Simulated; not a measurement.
# Angle-resolved view of the (111) face of rock-salt TaC (slab Ta6C5), part 4 of 4

Wanted: the bands by layer, the work function or ionisation potential, and valence spectra of the (111) face of rock-salt TaC (slab Ta6C5).

DFT, PBE, plane-wave PAW, default files, scalar-relativistic (the session's first sound run).

So far, work function, upper face (eV): step 3 (relaxation, PBE) 4.73; step 4 (layer-resolved bands, DOS and potential, PBE) 4.73; step 5 (with spin–orbit coupling, PBE spin-orbit) 4.76.

### Step 7. Maps in the surface zone

System of this step: Ta6C5. The cell holds 11 atoms: 6 Ta and 5 C. Cell: a = 3.144 Å, b = 3.144 Å, c = 26.834 Å, α = 90.0°, β = 90.0°, γ = 60.0°. It derives from TaC. How the cell was made: not stoichiometric; both faces alike. Regions: L1, 1 atom (1 Ta); L2, 1 atom (1 C); L3, 1 atom (1 Ta); mid, 3 atoms (2 Ta and 1 C); rest, 5 atoms (3 C and 2 Ta). Vacuum lies along c.

Analysers record intensity over the zone at fixed energy, so the same weights are taken on a square grid of wave vectors.

input.yaml

```yaml
crystal:
  lattice:
    - [3.1437967492, 0.0, 0.0]
    - [1.5718983746, 2.7226078491, 0.0]
    - [0.0, 0.0, 26.8344964841]
  atoms:
    - { symbol: Ta, position: [0.0, 1.0, 0.7384953059] }
    - { symbol: C, position: [0.6666666667, 0.6666666667, 0.6955345743] }
    - { symbol: Ta, position: [0.3333333333, 0.3333333333, 0.646631113] }
    - { symbol: C, position: [0.0, 0.0, 0.5973974195] }
    - { symbol: Ta, position: [0.6666666667, 0.6666666667, 0.547828348] }
    - { symbol: C, position: [0.3333333333, 0.3333333333, 0.5] }
    - { symbol: Ta, position: [0.0, 1.0, 0.452171652] }
    - { symbol: C, position: [0.6666666667, 0.6666666667, 0.4026025805] }
    - { symbol: Ta, position: [0.3333333333, 0.3333333333, 0.353368887] }
    - { symbol: C, position: [0.0, 0.0, 0.3044654257] }
    - { symbol: Ta, position: [0.6666666667, 0.6666666667, 0.2615046941] }
kpoints:
  mp_grid: { grid: [12, 12, 1] }
scf:
  occupations: { method: fermi_dirac, width: 0.05 }
  n_extra_bands: 10
hamiltonian:
  xc: pbe
  pseudopotentials: { kind: paw }
output:
  forces: true
  write_potential: true
  volumetric_format: []
  eigenstates:
    kpoints:
      - [0.283998, 0.0219231, 0.0]
      - [0.3555982, 0.0577232, 0.0]
      - [0.4271984, 0.0935233, 0.0]
      - [0.4987986, 0.1293234, 0.0]
      - [-0.4296012, 0.1651235, 0.0]
      - [-0.358001, 0.2009236, 0.0]
      # [... 113 more points ...]
      - [-0.0716002, -0.0358001, 0.0]
      - [0.0, 0.0, 0.0]
    e_range: [-3.0, 1.5]
    unfold:
      supercell_matrix: [[1, 0, 0], [0, 1, 0], [0, 0, 1]]
      layers:
        axis: 3
        edges: [0.112442, 0.377985, 0.383518, 0.616482, 0.622014, 0.887557]
```

Run with:

```sh
$ dft run input.yaml --threads 2 --pin off --max-ram 6144MiB --backend cpu --events-out ev --progress --plain --runs-dir out
```

Numbers of over 12 decimals in the logs are rounded to 6 here.

Output:

```text
[...]
Crystal: 11 atoms, lattice volume = 229.685 Å³
Basis set: ecut = 420 eV, 4445 PW (Γ), exchange–correlation on 48×48×360 points (8 copies of the dense FFT grid, shifted against one another)
Bands: 59, of which v1, the nominal top of the filled ones, is band 49 counted from 1 (48 counted from 0)
Symmetry: 12 space group operations
[...]
k-points: 19 of 144
[...]
SCF iter   1: F=—  HF=-60852.199299 eV  |F-HF|=—  |Δ(HF+E_count)|=         —  Δρ=4.32e-3  dr2=2.90e-1  ethr=1.77e-3  ⟨swp⟩=8.1  Hψ=5346  notcnv=0  defer=3
[...]
SCF iter   8: F=-60852.174151 eV  HF=-60852.174151 eV  |F-HF|=5.65e-8  |Δ(HF+E_count)|=   4.22e-8  Δρ=4.28e-6  dr2=2.83e-8  ethr=1.02e-10  ⟨swp⟩=20.7  Hψ=10739  notcnv=0
SCF 1 converged in 8 iterations: F = -60852.174151 eV  dr2 = 2.83e-8
[...]
SCF converged after 8 iterations
Free energy (F): -60852.174151 eV
[...]
Internal energy: -60852.137116 eV  (E = F + TS)
E sigma→0 (E₀):  -60852.155634 eV
Entropy (-TS):   -0.037035 eV (-3.367 meV/atom)
Fermi energy:    9.074103 eV
[...]
--- Forces (eV/Å), atoms counted from 1 ---
  atom   1  Ta     0.00000000    -0.00000000     0.00187345
  atom   2  C     -0.00000000     0.00000000     0.00127091
  atom   3  Ta     0.00000000     0.00000000    -0.00016815
  atom   4  C      0.00000000     0.00000000    -0.00151877
  atom   5  Ta    -0.00000000    -0.00000000    -0.23290795
  atom   6  C     -0.00000000     0.00000000     0.00000000
  atom   7  Ta    -0.00000000     0.00000000     0.23290795
  atom   8  C      0.00000000    -0.00000000     0.00151877
  atom   9  Ta    -0.00000000    -0.00000000     0.00016815
  atom  10  C     -0.00000000    -0.00000000    -0.00127091
  atom  11  Ta    -0.00000000     0.00000000    -0.00187345
  max |Σ_I F_I| component: 1.17e-17 eV/Å
--- Band table (eV; the first three rows and the last of 19) ---
  k-point 0: bands = [... 45 lower, 8.0936, 8.0936, 8.3679, 8.4218, 8.8423, 8.8423, 9.3950, 9.3950, ... 6 higher]
  k-point 1: bands = [... 45 lower, 7.9576, 8.2786, 8.3423, 8.3938, 8.7536, 8.9375, 9.2885, 9.5486, ... 6 higher]
  k-point 2: bands = [... 45 lower, 7.8756, 8.0507, 8.0708, 8.7408, 8.8743, 9.3035, 9.3836, 9.7116, ... 6 higher]
  k-point 18: bands = [... 45 lower, 8.2908, 8.7592, 8.7592, 10.0084, 10.0084, 10.1771, 10.7973, 10.7973, ... 6 higher]
```

Wall time 42 s (2 threads of Arm Neoverse V2, shared host); peak memory 0.96 GiB; 83 s of CPU time.

This step gave:

```
free energy               : -60852.1742 eV
energy at zero smearing   : -60852.1556 eV
smearing term TS          : 0.03704 eV
Fermi energy              : 9.074 eV
work function, upper face : 4.730 eV
work function, lower face : 4.730 eV
```

A(k, E = +0.00 eV), top over kx and ky. Zero: Fermi level; centre [0, 0, 0]; axes [1, 0, 0], [0, 1, 0].

Ten even steps from '0' (0.20 eV⁻¹) to '9' (1.64 eV⁻¹):
```
001473011111110374100
311222125898521222113
722012249989942210227
201222124686421222102
001584111000111485100
004993221000122399400
019891024202420198910
239940028646820049932
137510015676510015731
122211256666652112221
221022756555657220122
122211256666652112221
137510015676510015731
239940028646820049932
019891024202420198910
004993221000122399400
001584111000111485100
201222124686421222102
722012249989942210227
311222125898521222113
001473011111110374100
```
Columns: kx (Å⁻¹) from -1.43 to 1.43; rows upwards: ky (Å⁻¹) from -1.43 to 1.43.

A(k, E = -0.50 eV), top over kx and ky. Zero: Fermi level; centre [0, 0, 0]; axes [1, 0, 0], [0, 1, 0].

Values in eV⁻¹, 12 rows by 16 columns, each cell a mean:
```
0.66 0.98 1.13 0.81 1.19 1.27 1.16 0.93 0.93 1.16 1.27 1.19 0.81 1.13 0.98 0.66
0.51 0.57 1.09 1.33 1.30 1.11 0.61 0.42 0.42 0.61 1.11 1.30 1.33 1.09 0.57 0.51
0.74 1.03 0.97 0.70 1.14 1.15 1.10 1.04 1.04 1.10 1.15 1.14 0.70 0.97 1.03 0.74
0.94 0.85 0.36 0.55 1.03 0.65 0.49 0.70 0.70 0.49 0.65 1.03 0.55 0.36 0.85 0.94
1.19 0.73 0.54 0.96 1.00 0.66 0.79 1.11 1.11 0.79 0.66 1.00 0.96 0.54 0.73 1.19
1.38 1.13 1.23 0.85 0.56 0.71 1.28 1.48 1.48 1.28 0.71 0.56 0.85 1.23 1.13 1.38
1.38 1.13 1.23 0.85 0.56 0.71 1.28 1.48 1.48 1.28 0.71 0.56 0.85 1.23 1.13 1.38
1.19 0.73 0.54 0.96 1.00 0.66 0.79 1.11 1.11 0.79 0.66 1.00 0.96 0.54 0.73 1.19
0.94 0.85 0.36 0.55 1.03 0.65 0.49 0.70 0.70 0.49 0.65 1.03 0.55 0.36 0.85 0.94
0.74 1.03 0.97 0.70 1.14 1.15 1.10 1.04 1.04 1.10 1.15 1.14 0.70 0.97 1.03 0.74
0.51 0.57 1.09 1.33 1.30 1.11 0.61 0.42 0.42 0.61 1.11 1.30 1.33 1.09 0.57 0.51
0.66 0.98 1.13 0.81 1.19 1.27 1.16 0.93 0.93 1.16 1.27 1.19 0.81 1.13 0.98 0.66
```
Columns: kx (Å⁻¹) from -1.43 to 1.43; rows upwards: ky (Å⁻¹) from -1.43 to 1.43.

Levels are drawn here with a half width of 0.2 eV, so heights of A(k,E) don't compare between steps with other widths.

In the map at +0.00 eV the intensity peaks 1.12 Å⁻¹ from the map's centre (the map runs past the first zone), and 59 % of the points pass 30 % of that peak; the grid step of 0.14 Å⁻¹ is coarse against sharp contours.

### Step 8. Spin texture

This step: DFT, PBE, plane-wave PAW, default files, with spin-orbit coupling.

Spinor states on a small grid round the zone centre. With an inversion centre and no moments every level is a pair of opposite spins, so no net spin is expected.

input.yaml

```yaml
crystal:
  lattice:
    - [3.1437967492, 0.0, 0.0]
    - [1.5718983746, 2.7226078491, 0.0]
    - [0.0, 0.0, 26.8344964841]
  atoms:
    - { symbol: Ta, position: [0.0, 1.0, 0.7384953059] }
    - { symbol: C, position: [0.6666666667, 0.6666666667, 0.6955345743] }
    - { symbol: Ta, position: [0.3333333333, 0.3333333333, 0.646631113] }
    - { symbol: C, position: [0.0, 0.0, 0.5973974195] }
    - { symbol: Ta, position: [0.6666666667, 0.6666666667, 0.547828348] }
    - { symbol: C, position: [0.3333333333, 0.3333333333, 0.5] }
    - { symbol: Ta, position: [0.0, 1.0, 0.452171652] }
    - { symbol: C, position: [0.6666666667, 0.6666666667, 0.4026025805] }
    - { symbol: Ta, position: [0.3333333333, 0.3333333333, 0.353368887] }
    - { symbol: C, position: [0.0, 0.0, 0.3044654257] }
    - { symbol: Ta, position: [0.6666666667, 0.6666666667, 0.2615046941] }
kpoints:
  mp_grid: { grid: [12, 12, 1] }
  band_path:
    path:
      - [-0.1250877, -0.170873, 0.0]
      - [-0.0938158, -0.155237, 0.0]
      - [-0.0625438, -0.139601, 0.0]
      - [-0.0312719, -0.1239651, 0.0]
      - [0.0, -0.1083291, 0.0]
      - [0.0312719, -0.0926932, 0.0]
      # [... 73 more points ...]
      - [0.0938158, 0.155237, 0.0]
      - [0.1250877, 0.170873, 0.0]
    npoints: 1
scf:
  occupations: { method: fermi_dirac, width: 0.05 }
  n_extra_bands: 20
hamiltonian:
  xc: pbe
  pseudopotentials: { kind: paw_fr }
output:
  forces: true
  write_potential: true
  volumetric_format: []
  fatbands: true
magnetization:
  noncollinear: true
  spin_orbit: true
```

Output:

```text
[...]
Crystal: 11 atoms, lattice volume = 229.685 Å³
Basis set: ecut = 420 eV, 4445 PW (Γ), exchange–correlation on 48×48×360 points (8 copies of the dense FFT grid, shifted against one another)
Bands: 118, of which v1, the nominal top of the filled ones, is band 98 counted from 1 (97 counted from 0)
Symmetry: 12 space group operations + 12 with time reversal
[...]
k-points: 19 of 144
Projection manifold: j_resolved (fully-relativistic pseudo-atomic orbitals)
[...]
SCF iter   1: F=—  HF=-60999.276852 eV  |F-HF|=—  |Δ(HF+E_count)|=         —  Δρ=1.10e-1  dr2=8.53e1  dr2_m=0.00e0 (ungated)  ethr=3.10e-3  |M|=0.00e0 ∫|m|=0.00e0 μB  |m|>n=0.0e0 m-floor=0.0e0 τ_xc=0.0e0  β_m=1.00  ⟨swp⟩=7.4  Hψ=6196  notcnv=0  defer=30
[...]
SCF iter  10: F=-60987.513605 eV  HF=-60987.513605 eV  |F-HF|=5.20e-8  |Δ(HF+E_count)|=   5.42e-8  Δρ=3.98e-6  dr2=8.98e-8  dr2_m=0.00e0 (ungated)  ethr=1.02e-10  |M|=0.00e0 ∫|m|=0.00e0 μB  |m|>n=0.0e0 m-floor=0.0e0 τ_xc=0.0e0  ⟨swp⟩=24.1  Hψ=12161  notcnv=0
SCF 1 converged in 10 iterations: F = -60987.513605 eV  dr2 = 8.98e-8
[...]
SCF converged after 10 iterations
Magnetization: |M| = 0.0000 μB,  M = (+0.0000, +0.0000, +0.0000) μB
Absolute magnetization: 0.0000 μB (∫|m|)
  site 0: m = (+0.0000, +0.0000, +0.0000) μB, |m| = 0.0000 μB  (R = 0.89 Å)
  site 1: m = (+0.0000, +0.0000, +0.0000) μB, |m| = 0.0000 μB  (R = 0.89 Å)
  site 2: m = (+0.0000, +0.0000, +0.0000) μB, |m| = 0.0000 μB  (R = 0.92 Å)
  site 3: m = (+0.0000, +0.0000, +0.0000) μB, |m| = 0.0000 μB  (R = 0.93 Å)
  site 4: m = (+0.0000, +0.0000, +0.0000) μB, |m| = 0.0000 μB  (R = 0.92 Å)
  site 5: m = (+0.0000, +0.0000, +0.0000) μB, |m| = 0.0000 μB  (R = 0.92 Å)
  site 6: m = (+0.0000, +0.0000, +0.0000) μB, |m| = 0.0000 μB  (R = 0.92 Å)
  site 7: m = (+0.0000, +0.0000, +0.0000) μB, |m| = 0.0000 μB  (R = 0.93 Å)
  site 8: m = (+0.0000, +0.0000, +0.0000) μB, |m| = 0.0000 μB  (R = 0.92 Å)
  site 9: m = (+0.0000, +0.0000, +0.0000) μB, |m| = 0.0000 μB  (R = 0.89 Å)
  site 10: m = (+0.0000, +0.0000, +0.0000) μB, |m| = 0.0000 μB  (R = 0.89 Å)
Free energy (F): -60987.513605 eV
[...]
Internal energy: -60987.476611 eV  (E = F + TS)
E sigma→0 (E₀):  -60987.495108 eV
Entropy (-TS):   -0.036994 eV (-3.363 meV/atom)
Fermi energy:    9.060878 eV
[...]
--- Forces (eV/Å), atoms counted from 1 ---
  atom   1  Ta     0.00000000    -0.00000000    -0.04536430
  atom   2  C      0.00000000     0.00000000     0.02268600
  atom   3  Ta     0.00000000     0.00000000     0.01685987
  atom   4  C     -0.00000000     0.00000000    -0.02649503
  atom   5  Ta    -0.00000000    -0.00000000    -0.20967804
  atom   6  C      0.00000000     0.00000000     0.00000000
  atom   7  Ta    -0.00000000     0.00000000     0.20967804
  atom   8  C     -0.00000000    -0.00000000     0.02649503
  atom   9  Ta     0.00000000    -0.00000000    -0.01685987
  atom  10  C      0.00000000    -0.00000000    -0.02268600
  atom  11  Ta     0.00000000     0.00000000     0.04536430
  max |Σ_I F_I| component: 1.39e-17 eV/Å
--- Band table (eV; the first three rows and the last of 19) ---
  k-point 0: bands = [... 94 lower, 8.3716, 8.3716, 8.4417, 8.4417, 8.7951, 8.7951, 8.8549, 8.8549, ... 16 higher]
  k-point 1: bands = [... 94 lower, 8.3107, 8.3107, 8.4456, 8.4456, 8.7280, 8.7280, 8.9577, 8.9577, ... 16 higher]
  k-point 2: bands = [... 94 lower, 8.0622, 8.0622, 8.7339, 8.7339, 8.8730, 8.8730, 9.2763, 9.2763, ... 16 higher]
  k-point 18: bands = [... 94 lower, 8.8909, 8.8909, 9.9891, 9.9891, 10.0004, 10.0004, 10.1585, 10.1585, ... 16 higher]
```

It took 9.4 min on 2 threads; peak memory 2.3 GiB.

This step gave:

| Property | Result |
| --- | --- |
| free energy | -60987.5136 eV |
| energy at zero smearing | -60987.4951 eV |
| smearing term TS | 0.03699 eV |
| Fermi energy | 9.061 eV |
| work function, upper face | 4.755 eV |
| work function, lower face | 4.755 eV |

The spin that the program lists for each member of a degenerate pair is arbitrary, and the pair's sum vanishes, so no texture is drawn.

### Step 9. Results

```json
{"work function": "4.73 eV", "states held at the top": "0.08 eV at M (49 % on each face); 0.10 eV at M (50 % on each face); -0.32 eV at K (47 % on each face); -0.65 eV at Γ (47 % on each face)", "Ta 5d centre of the filled part above −10 eV, from the plotted curve, middle": "-4.13 eV", "Ta 5d centre of the filled part above −10 eV, from the plotted curve, layer 1": "-2.44 eV", "Ta 5d centre of the filled part above −10 eV, from the plotted curve, layer 3": "-3.89 eV"}
```

In words: The Fermi level of the (111) face of rock-salt TaC (slab Ta6C5) lies 4.73 eV below the vacuum. 7 levels of weight over 0.3 between −3.0 and 1.4 eV at the labelled points keep to the outer layers (over 36 % in the top region, under 6 % in the middle), as surface states do; of these the nearest to the zero is at 0.08 eV (M), an empty state that only inverse or two-photon photoemission would see. At 21.2 eV the valence spectrum has its highest listed peaks within 10.8 eV at 0.3 eV (Ta 5d), 1.1 eV (Ta 5d), 4.7 eV (Ta 5d) and 6.5 eV (Ta 5d). At 1486.7 eV the valence spectrum has its highest listed peaks within 13 eV at 0.3 eV (Ta 5d), 1.1 eV (Ta 5d), 4.7 eV (Ta 5d), 6.5 eV (Ta 5d) and 11.7 eV (Ta 5d). The shell named is the one with most of the intensity, cross sections included, not always the one with most states there. With spin-orbit coupling on, the work function moves from 4.73 to 4.76 eV. Small or evenly spaced maxima in the DOS and spectra can be ripples of the k-mesh or the slab's few quantum-well levels. The slab's own atoms span 12.8 Å, so bulk bands appear as a few quantum-well levels, and states of the two faces can mix.

[Logs are printed without paths, hosts, clocks, repeated set-up lines and the standing remarks that a program may print on its own settings, such as how far it seeks lower states.]

[Hosts, paths, dates, database ids (printed as entryN), source tags and the programs' standing remarks are cut or masked in the printed files.]

[Maps of the electrostatic potential energy from the program leave out the sawtooth potential of an applied field or a dipole correction, so their vacuum need not be flat; work functions include it.]
